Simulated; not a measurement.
# Charge state +1 of H_S in CaS (Fm-3m), part 2 of 2

One charge state (+1) of a hydrogen on a lattice site in CaS (Fm-3m), run in a cell of 64 host atoms with 1 S taken out and 1 H put in.

Plane-wave PAW DFT, PBEsol; relaxation and single points of a defect supercell at fixed charge in a uniform background.

So far: Starting point; Relaxing the atoms, PBEsol.

**3. Levels and charges at this geometry**

Level of this step: plane-wave PAW DFT, PBEsol; single point of a charged defect supercell on the structure relaxed with PBEsol.

This run also reports how far each state near the gap is spread.

qp1.point/input.yaml reads:

```yaml
crystal:
  checkpoint: "../qp1.relax_smeared.run"
  host: checkpoint
total_charge: 1
basis:
  ecutwfc: 420
  xc_grid: 2
hamiltonian:
  xc: pbesol
kpoints:
  mp_grid: { grid: [1, 1, 1] }
scf:
  occupations: { method: fermi_dirac, width: 0.01 }
  max_iter: 60
output:
  forces: true
  eigenvalues: true
  charged_corrections:
    epsilon: 5.32
    static_epsilon: 11.01
    defect_position: [0.25, 0.5, 0.5]
  eigenstates: { localisation: true }
  populations: true
  band_densities: [{ bands: [v1, v1] }, { bands: [c1, c1] }]
  write_density: true
  write_potential: true
  volumetric_format: npy
checkpoint:
  read: "../qp1.relax_smeared.run"
  write: "../qp1.point.run"
  compress: false
  write_wavefunctions: false
  write_every: 100000
```

Started as:

```bash
$ dft run input.yaml --threads 4 --pin off --max-ram 7536MiB --backend cpu --events-out ev --progress --plain --runs-dir out
```

Numbers of over 12 decimals in the logs are rounded to 6 here.

The log of the run:

```text
[...]
Warning: the atoms were moved onto the symmetric positions of the space group found under crystal.symmetry.tolerance 1.0e-5 (fractional; [...]
Warning: checkpoint.read: the run can stay near the saved state's solution: 2 site(s) moved relative to the saved geometry (max |Δs| = 5.097e-6 fractional); [...]
crystal.checkpoint: the structure is that of <dir>, a `relax` run, at its step 8: its result, under pbesol at a charge of 1 e; 64 atoms read, 0 with a starting moment; crystal.structure_sha256 for this input is
[...]
Crystal: 64 atoms, lattice volume = 1430.078 Å³
Basis set: ecut = 420 eV, 28017 PW (Γ), exchange–correlation on 160×160×160 points (8 copies of the dense FFT grid, shifted against one another)
Bands: 317, of which v1, the nominal top of the filled ones, is band 253 counted from 1 (252 counted from 0)
Symmetry: 2 space group operations
[...]
k-points: 1
[...]
SCF iter   3: F=-84990.672440 eV  HF=-84990.672440 eV  |F-HF|=1.38e-8  |Δ(HF+E_count)|=   1.20e-8  Δρ=1.23e-6  dr2=7.47e-9  ethr=3.23e-12  ⟨swp⟩=5.0  Hψ=1507  notcnv=0
SCF 1 converged in 3 iterations: F = -84990.672440 eV  dr2 = 7.47e-9
[...]
SCF converged after 3 iterations
Free energy (F): -84990.672440 eV
[...]
Internal energy: -84990.672440 eV  (E = F + TS)
E sigma→0 (E₀):  -84990.672440 eV
Fermi energy:    7.205125 eV
[...]
--- Forces (eV/Å), atoms counted from 1 ---
  atom   1  Ca     0.00003561    -0.00005926    -0.00006887
  atom   2  Ca     0.00000185     0.00000830     0.00003026
  [... 9 atoms left out ...]
  atom  12  Ca     0.00000000     0.00034408     0.00002257
  [... 6 atoms left out ...]
  atom  19  Ca     0.00000000     0.00004822     0.00041790
  [... 5 atoms left out ...]
  atom  25  Ca     0.00000409     0.00008108     0.00003917
  [... 1 atom left out ...]
  atom  27  Ca     0.00000000     0.00003318     0.00049143
  atom  28  Ca     0.00000000     0.00037719     0.00003888
  atom  29  S     -0.00002132    -0.00002866    -0.00006654
  atom  30  S     -0.00003574    -0.00007354    -0.00006403
  atom  31  H      0.00000000    -0.00041715    -0.00016792
  atom  32  S      0.00000000    -0.00006402    -0.00006399
  [... 24 atoms left out ...]
  atom  57  Ca    -0.00000409     0.00008108     0.00003917
  [... 7 atoms left out ...]
  max |Σ_I F_I| component: 2.26e-5 eV/Å
--- Charged-cell corrections in eV (Makov–Payne, q = +1.000 e, ε = 5.320 of the electrons, 11.010 with the ions) ---
[...]
E_corr1          = +0.340823  (monopole, q²α_M/2εL)
  F Makov-Payne    = n/a  (the rows are of the electrons' constant alone; dft place-levels tells what screens the charge)
[...]
--- Band table (eV) ---
[...]
--- Löwdin populations: 64 sites ---
  site symbol       q [e]
     0     Ca      8.4298
     1     Ca      8.4306
  [... 9 atoms left out ...]
    11     Ca      8.4423
  [... 6 atoms left out ...]
    18     Ca      8.4423
  [... 5 atoms left out ...]
    24     Ca      8.4423
  [... 1 atom left out ...]
    26     Ca      8.4423
    27     Ca      8.4423
    28      S      7.2857
    29      S      7.2857
    30      H      1.5843
    31      S      7.2857
  [... 24 atoms left out ...]
    56     Ca      8.4423
  [... 7 atoms left out ...]
  spilling = 0.017455 (of n_electrons = 506.000000)
--- Band densities, each state counted as filled ---
  window                                       electrons  max residual (eV)  cut levels
  bands: [v1, v1]                               2.000000             1.2e-9           1
  bands: [c1, c1]                               2.000000             4.0e-6           1
```

Run time: 8.6 s. Hardware: 4 threads of AMD EPYC 9R45, shared host; peak memory 1.6 GiB.

From eigenstates.tsv, first k-point; energies on the run's zero. The participation number counts the atoms that a state is spread over, of 64; bands count from 0.

| spin | band | energy (eV) | occupation | participation | largest share on | share |
| --- | --- | --- | --- | --- | --- | --- |
| both | 247 | 5.619 | 2.00 | 28.4 | S40 | 0.05 |
| both | 248 | 5.619 | 2.00 | 28.4 | S6 | 0.05 |
| both | 249 | 5.619 | 2.00 | 28.4 | S5 | 0.05 |
| both | 250 | 6.103 | 2.00 | 32.9 | S55 | 0.04 |
| both | 251 | 6.103 | 2.00 | 32.9 | S47 | 0.04 |
| both | 252 | 6.103 | 2.00 | 32.9 | S7 | 0.04 |
| both | 253 | 8.308 | 0.00 | 59.0 | Ca44 | 0.02 |
| both | 254 | 8.308 | 0.00 | 59.0 | Ca51 | 0.02 |
| both | 255 | 8.308 | 0.00 | 59.0 | Ca3 | 0.02 |
| both | 256 | 9.078 | 0.00 | 40.7 | Ca2 | 0.04 |
| both | 257 | 9.078 | 0.00 | 40.7 | Ca2 | 0.04 |

Under PBEsol at the zone centre alone, the highest filled state is spread over 33 of 64 atoms, and the lowest empty one, 2.21 eV above it, is spread over 59 of 64 atoms.

Valence electrons by atom (Löwdin), nearest atoms first, with the excess over far atoms of the same element, which can also hold differences between inequivalent host sites (the log counts sites from 0):

| atom | distance from the centre (Å) | electrons | excess |
| --- | --- | --- | --- |
| H31 | 0.01 | 1.584 | - |
| Ca28 | 2.87 | 8.442 | 0.013 |
| Ca25 | 2.87 | 8.442 | 0.013 |
| Ca27 | 2.88 | 8.442 | 0.013 |
| Ca19 | 2.88 | 8.442 | 0.013 |
| Ca57 | 2.88 | 8.442 | 0.013 |
| Ca12 | 2.88 | 8.442 | 0.013 |
| S30 | 3.94 | 7.286 | 0.002 |

Smooth density of the highest filled band in the ac plane at fractional y = 0.500, through the centre, with atoms of Ca and S and H within 0.45 Å of it.

Ten even steps from '0' (0.01 × 1e-3 Å⁻³) to '9' (7.25 × 1e-3 Å⁻³), each cell a mean:
```
00001475376310000000149879731000
00000133332100000000025786310000
00000001110000000000001222100000
33100000000001233200000000000012
88520000000013687521000000000136
28731000000014852752000000001375
47631000000014755962000000001488
65310000000012467631000000000247
21100000000001122100000010000012
00000000000000000000002343100000
00000000000000000000014897310000
00000000000000000000124324310000
00000000000000000000125666310000
00000000000000000000013785200000
10000000000000010000001221000000
33210000000001233310000000000123
76421000000013578852000000001369
16731000000014842862000000001486
69730000000014885641000000001256
65310000000002465310000000000124
11100000000000111100000000000001
00000011211000000000012443200000
00001255454200000000137998520000
00001595188310000000159639831000
```
Columns run along a (11.3 Å), rows up along c (11.3 Å). Atoms in or near the plane, at fractional coordinates: Ca at (0.00, 0.00), Ca at (0.25, 0.24), S at (0.00, 0.25), S at (0.25, 0.00), Ca at (0.99, 0.50), Ca at (0.25, 0.76), S at (0.00, 0.75), H at (0.25, 0.50), Ca at (0.50, 0.00), Ca at (0.75, 0.25), S at (0.50, 0.25), S at (0.75, 0.00), Ca at (0.51, 0.50), Ca at (0.75, 0.75) and more.

Smooth density of the lowest empty band in the ac plane at fractional y = 0.500, through the centre, with atoms of Ca and S and H within 0.45 Å of it.

Values in units of 1e-3 Å⁻³, 13 rows by 16 columns, each cell a mean:
```
3.3 1.6 0.7 0.5 0.4 0.7 1.0 3.2 3.3 1.6 0.7 0.5 0.4 0.7 1.1 3.2
0.4 1.3 1.4 0.7 0.4 1.3 1.4 0.7 0.4 1.3 1.4 0.7 0.4 1.3 1.4 0.7
0.3 0.6 1.0 2.8 2.9 1.4 0.7 0.4 0.4 0.7 1.1 3.1 3.2 1.6 0.7 0.5
0.3 0.4 0.6 3.2 3.7 1.1 0.4 0.4 0.3 0.4 0.7 3.6 4.1 1.3 0.4 0.4
0.3 0.9 0.9 0.6 0.4 0.9 0.9 0.5 0.3 1.1 1.4 1.0 0.6 1.4 1.2 0.6
2.0 1.1 0.4 0.1 0.0 0.3 0.8 2.1 1.8 1.7 1.0 0.6 0.4 0.9 1.4 2.0
4.2 0.7 0.1 0.0 0.0 0.1 0.3 3.3 4.2 1.1 0.3 0.3 0.3 0.3 0.6 3.4
1.2 1.1 0.5 0.1 0.1 0.4 0.9 1.4 1.0 1.6 1.2 0.6 0.3 1.1 1.4 1.3
0.3 0.8 1.0 1.0 0.8 1.1 0.9 0.5 0.3 1.0 1.4 1.5 1.1 1.6 1.1 0.5
0.3 0.3 0.5 3.5 4.2 0.9 0.2 0.3 0.3 0.2 0.5 3.8 4.6 1.1 0.2 0.3
0.3 0.8 1.2 2.3 2.1 1.6 0.9 0.5 0.3 0.9 1.3 2.5 2.2 1.7 0.9 0.6
0.6 1.4 1.3 0.6 0.4 1.2 1.4 1.0 0.6 1.5 1.3 0.6 0.4 1.2 1.4 1.0
4.0 1.3 0.4 0.4 0.3 0.4 0.7 3.5 4.0 1.3 0.5 0.4 0.3 0.4 0.8 3.5
```
Columns run along a (11.3 Å), rows up along c (11.3 Å). Atoms in or near the plane, at fractional coordinates: Ca at (0.00, 0.00), Ca at (0.25, 0.24), S at (0.00, 0.25), S at (0.25, 0.00), Ca at (0.99, 0.50), Ca at (0.25, 0.76), S at (0.00, 0.75), H at (0.25, 0.50), Ca at (0.50, 0.00), Ca at (0.75, 0.25), S at (0.50, 0.25), S at (0.75, 0.00), Ca at (0.51, 0.50), Ca at (0.75, 0.75) and more.

Valence density in the ac plane at fractional y = 0.500, through the centre, with atoms of Ca and S and H within 0.45 Å of it. It is the smooth field of the valence electrons, not physical close to the nuclei.

Ten steps, logarithmic in the rise over the least value, from '_' (0.0 e/Å³) to '@' (6.3 e/Å³), each cell a mean:
```
@@%%++::::==++++++**++--::--##@@@@%%++::::==++++++**++--::==##@@
**++--....--==++++++==::....==****++--....--==++++++==::....==**
::::..____..::------::..____..::::::..____..::------::..____..::
==--::..__..::====--..__..::--====--::..__..::--==--..__..::--==
**++==--..--**##%%##==::::--++++**++==::..::++##%%##==..::--++++
==**++==::==##@@@@@@**----==**++==**++--::==##@@@@@@**--::==**++
++**++==::--**%%@@%%++::--==**++++**++--::--##@@@@%%++::::==++++
++++==::....--++++==::..::--==++++++==::....--****++--....--==++
----::..______....________..::------::..__....::::::..____..::--
--::..________......________::------..__..::--====--::..__..::--
##**--..____::----::..____..++##%%##==::::--++****++==--::--**##
@@%%++::__..--++**==::..__--##@@@@@@**----==**++==**++==::++%%@@
@@%%++..__..::==++--::____::**%%@@%%**----==++++++**++--::==##@@
**==::______..::::....____..--++**++--....--==++++++==::..::==**
::::..______________________..::::::..____..::------::..__....::
====--..____..::::..____..::--======::..____::----::..__..::--==
**++++--::::++####**==::::==++****++==--..::++##%%**==..::--++**
==++++==::==##@@@@%%**----==**++==**++--::==##@@@@@@**::::==**++
++**++--::==##@@@@%%**--::==**++++**++--::--##@@@@%%++::::==++**
++++==::..::==****++--....--==++++++--::....==****++--....--==++
--::::..__..::::--::..____..::----::....__....::::::..____..::--
----..__..::--======::..____::------..__..::--====----..__..::--
%%**==..::--++****++==--..::++##%%##==::::--++****++==--..::++##
@@%%**----==**++==**++==::==##@@@@@@**----==**++==**++==::==##@@
```
Columns run along a (11.3 Å), rows up along c (11.3 Å). Atoms in or near the plane, at fractional coordinates: Ca at (0.00, 0.00), Ca at (0.25, 0.24), S at (0.00, 0.25), S at (0.25, 0.00), Ca at (0.99, 0.50), Ca at (0.25, 0.76), S at (0.00, 0.75), H at (0.25, 0.50), Ca at (0.50, 0.00), Ca at (0.75, 0.25), S at (0.50, 0.25), S at (0.75, 0.00), Ca at (0.51, 0.50), Ca at (0.75, 0.75) and more.

From the caveats of place-levels on the PBEsol run of this state at the zone centre alone, each cut to its opening words:

- charge +1: it parts from the run at its places by a charge that spreads by about 5 Å along one vector (2 Å or more is wide), by its potential at epsilon 5.32, taken for [...]
- charge +1: its only k-point is the zone centre, where a defect's energies can be off by tenths of an eV or more

**4. What came out**

```yaml
charge: +1
total_moment: none, the run has no spin polarisation
energy_gained_in_the_first_finished_relaxation_of_this_state_as_set_up: 0.61 eV, from the randomly displaced start
largest_displacement_from_the_ideal_sites: 0.06 Å
neighbours_of_h31: Ca 2.88, Ca 2.88, Ca 2.88, Ca 2.88, Ca 2.88, Ca 2.88 Å
move_of_h31_off_its_site: 0.00 Å
highest_filled_state_at_the_first_k_point: spread over 33 of 64 atoms
lowest_empty_state_at_the_first_k_point: 2.21 eV above it, spread over 59 of 64 atoms
```

What this shows: At charge +1 the cell relaxes by 0.61 eV from its start (a figure that depends in part on that start) in its first finished relaxation; after the last one (PBEsol) atoms stand up to 0.06 Å from the ideal sites; at the first k-point the highest filled state is spread over 33 of 64 atoms and the lowest empty one lies 2.21 eV above it. place-levels (PBEsol) holds charge +1 at 0 μB. The energy fell by 0.610 eV from the randomly displaced start; against the sites as typed, Ca12 ends farthest off, by 0.06 Å, once the mean shift is taken out. Against a neutral run at the same places, place-levels reads the difference in charge as wide (4.95 Å where it is widest against the cell, wide from 1.95 Å); the carrier so read can be that of either run. What this leaves open: sampling at the zone centre alone can move energies of charged and open-shell states by tenths of an eV or more in cells of this size; PBEsol makes the gap too small and tends to spread out bound carriers.

[Logs are printed without paths, hosts, clocks, repeated set-up lines and the standing remarks that a program may print on its own settings, such as how far it seeks lower states.]

[Hosts, paths, dates, database ids (printed as entryN), source tags and the programs' standing remarks are cut or masked in the printed files.]

[A defect's name tells the site on which it was built; relaxed atoms can leave that site.]

[For some hosts the program warned that the k-mesh of the response run may be too coarse for force constants and the static dielectric constant; such warnings are not shown here.]
